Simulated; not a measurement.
# Magnetic state of GdB4 from several starts, part 2 of 2

A self-consistent run ends on one state, which hangs on the start. Several orders of GdB4 are therefore started and their energies compared.

Plane-wave spin-polarised DFT; first run at PBEsol with U = 6 eV on Gd f; each input names its own settings.

So far, largest site moment (μB): step 2 (start 1: ferro ++++) 6.98; step 3 (order 2, typed as antiferro ++−−) 6.99; step 4 (start 3: antiferro +−+−) 7.00.

### 6. Order 5, typed as antiferro q=(1/2,1/2,1/2) +−−++−−+

Level of this step: PBEsol plane-wave spin-polarised DFT, collinear, default PAW files, self-consistent single point.

The cell is doubled to 40 atoms to hold this order.

File input.yaml:

```yaml
crystal:
  lattice:
    - [10.0946791982, -10.094680174, 0.0]
    - [10.0946791982, 0.0, 0.0]
    - [5.0473395991, -5.047340087, 4.04503389]
  atoms:
    - { symbol: Gd, position: [0.68301006, 0.81698994, 0.0], spin: 7.0 }
    - { symbol: Gd, position: [0.18301006, 0.81698994, 0.0], spin: -7.0 }
    - { symbol: Gd, position: [0.31698994, 0.18301006, 0.0], spin: -7.0 }
    - { symbol: Gd, position: [0.81698994, 0.18301006, 0.0], spin: 7.0 }
    - { symbol: Gd, position: [0.0, 0.68301023, 0.0], spin: 7.0 }
    - { symbol: Gd, position: [0.5, 0.68301023, 0.0], spin: -7.0 }
    - { symbol: Gd, position: [0.0, 0.31698977, 0.0], spin: -7.0 }
    - { symbol: Gd, position: [0.5, 0.31698977, 0.0], spin: 7.0 }
    - { symbol: B, position: [0.851718025, 0.0, 0.79656395] }
    - { symbol: B, position: [0.351718025, 0.0, 0.79656395] }
    - { symbol: B, position: [0.351718025, 0.5, 0.79656395] }
    - { symbol: B, position: [0.851718025, 0.5, 0.79656395] }
    - { symbol: B, position: [0.148281975, 0.0, 0.20343605] }
    - { symbol: B, position: [0.648281975, 0.0, 0.20343605] }
    - { symbol: B, position: [0.648281975, 0.5, 0.20343605] }
    - { symbol: B, position: [0.148281975, 0.5, 0.20343605] }
    - { symbol: B, position: [0.893044065, 0.03852977, 0.5] }
    - { symbol: B, position: [0.393044065, 0.03852977, 0.5] }
    - { symbol: B, position: [0.606955935, 0.96147023, 0.5] }
    - { symbol: B, position: [0.106955935, 0.96147023, 0.5] }
    - { symbol: B, position: [0.931573875, 0.46147013, 0.5] }
    - { symbol: B, position: [0.431573875, 0.46147013, 0.5] }
    - { symbol: B, position: [0.568426125, 0.53852987, 0.5] }
    - { symbol: B, position: [0.068426125, 0.53852987, 0.5] }
    - { symbol: B, position: [0.931573875, 0.17538212, 0.5] }
    - { symbol: B, position: [0.431573875, 0.17538212, 0.5] }
    - { symbol: B, position: [0.568426125, 0.82461788, 0.5] }
    - { symbol: B, position: [0.068426125, 0.82461788, 0.5] }
    - { symbol: B, position: [0.893044065, 0.6753821, 0.5] }
    - { symbol: B, position: [0.393044065, 0.6753821, 0.5] }
    - { symbol: B, position: [0.606955935, 0.3246179, 0.5] }
    - { symbol: B, position: [0.106955935, 0.3246179, 0.5] }
    - { symbol: B, position: [0.75, 0.08753179, 0.5] }
    - { symbol: B, position: [0.25, 0.08753179, 0.5] }
    - { symbol: B, position: [0.75, 0.9124682, 0.5] }
    - { symbol: B, position: [0.25, 0.9124682, 0.5] }
    - { symbol: B, position: [0.83753174, 0.41246826, 0.5] }
    - { symbol: B, position: [0.33753174, 0.41246826, 0.5] }
    - { symbol: B, position: [0.66246826, 0.58753174, 0.5] }
    - { symbol: B, position: [0.16246826, 0.58753174, 0.5] }
magnetization:
  spin_polarized: true
kpoints:
  mp_grid: { grid: [3, 6, 12] }
hamiltonian:
  xc: pbesol
  hubbard:
    sites: [{ species: Gd, l: f, u_eff: 6.0 }]
    projectors: ortho-atomic
scf:
  occupations: { method: fermi_dirac, width: 0.1 }
  lower_state_search: "off"
checkpoint:
  write: ground.run
  compress: false
  write_wavefunctions: false
  write_every: 100000
```

Command:

```bash
$ dft run input.yaml --threads 32 --pin off --max-ram 92160MiB --backend cuda --events-out ev --progress --plain --runs-dir out --max-vram 78GiB
```

The log of the run:

```text
Error: lattice basis is severely non-reduced: shortest translation is 8.0901 Å, but the {-1,0,1}³ search on the as-given basis sees 8.2045 Å — symmetry detection works on the as-given basis, and so does FFT-grid sizing under basis.fft_grid_basis: typed, and both would misbehave. In the place of this lattice type its Niggli-reduced vectors on the same Cartesian axes, the atoms on those, and anew each key that counts a [...]
```

Run time: 0.03 s. Hardware: 32 threads of Arm Neoverse V2, shared host; peak memory 0.035 GiB.

The run ended with an error.

The program's message: “Error: lattice basis is severely non-reduced: shortest translation is 8.0901 Å, but the {-1,0,1}³ search on the as-given basis sees 8.2045 Å — symmetry detection works on the as-given basis, and so do …”

### 7. Energies of the orders

Lowest of the starts tried; no proof of the ground state. Ranking, by row:

```csv
typed order,final state,order kept,energy over the lowest (meV an atom),energy (meV a magnetic atom),largest moment (μB),net moment (μB a cell),atoms
antiferro +-+-,antiferromagnetic,yes,0,0,7.002,0,20
antiferro ++--,antiferromagnetic,yes,1.33,6.651,6.988,0,20
ferro ++++,ferromagnetic,yes,2.207,11.04,6.981,28.16,20
```

### 8. Against a Heisenberg model

Couplings from a run on the lowest state (constrained moments), for some of the shells:

```csv
pair,distance (Å),mean J (meV),range within the shell (meV)
Gd–Gd,3.69,-0.0571,0.63
Gd–Gd,4.05,-0.239,0
Gd–Gd,5.23,-0.388,0
Gd–Gd,5.48,-0.330,0.076
Gd–Gd,6.40,-0.115,0
Gd–Gd,6.61,-0.471,0
Gd–Gd,7.14,-0.0130,0.072
Gd–Gd,7.57,-0.166,0
```

With E = −Σ J e·e over ordered pairs, summed pair by pair out to 8.20 Å, the orders cost (meV a magnetic atom):

```csv
typed order,self-consistent,from the couplings
antiferro +-+-,0.0,0.0
antiferro ++--,6.7,6.4
ferro ++++,11.0,11.6
```

### 9. Summary of results

```
lowest state found                : antiferromagnetic (typed antiferro +−+−)
largest site moment in that state : 7.00 μB
net moment a cell in that state   : 0 μB
next state                        : antiferromagnetic, 6.65 meV a magnetic atom higher
```

Of the runs that finished, the antiferromagnetic state from the start «antiferro +−+−» lies lowest, with moments up to 7.00 μB, 6.7 meV a magnetic atom below the next, another antiferromagnetic state. The moments on Gd change by no more than 1 % between the orders, so they keep their size. The couplings rank the orders as the self-consistent runs do; the largest miss is 0.596 meV, on an order at 11.0 meV. Not in the ranking, since the run did not finish: «antiferro q=(1/2,1/2,1/2) +−+−+−+−» and «antiferro q=(1/2,1/2,1/2) +−−++−−+».

What this leaves open: Only free energies at a smearing of 0.1 eV are compared; with states at the Fermi level the differences shift at zero width. Only the starts of this study were tried; further patterns, canted and longer-period orders are not in the ranking. The cell is a computed entry of a database, at its computed volume; whether it is the phase that this substance takes at low temperature was not checked, so the results belong to this structure alone. The program's own search for lower states was off in the run that this rests on. The 4f shell is half filled, so it carries no orbital moment to first order.

[Logs and program files are shortened in this print: banners, set-up blocks, solver, clock and traceback lines can be left out without a mark of their own.]

[Logs are printed without paths, hosts, clocks, repeated set-up lines and the standing remarks that a program may print on its own settings, such as how far it seeks lower states.]

[Hosts, paths, dates, database ids (printed as entryN), source tags and the programs' standing remarks are cut or masked in the printed files.]

[Where a cell is said to come from a database of computed structures, the database is the Materials Project.]
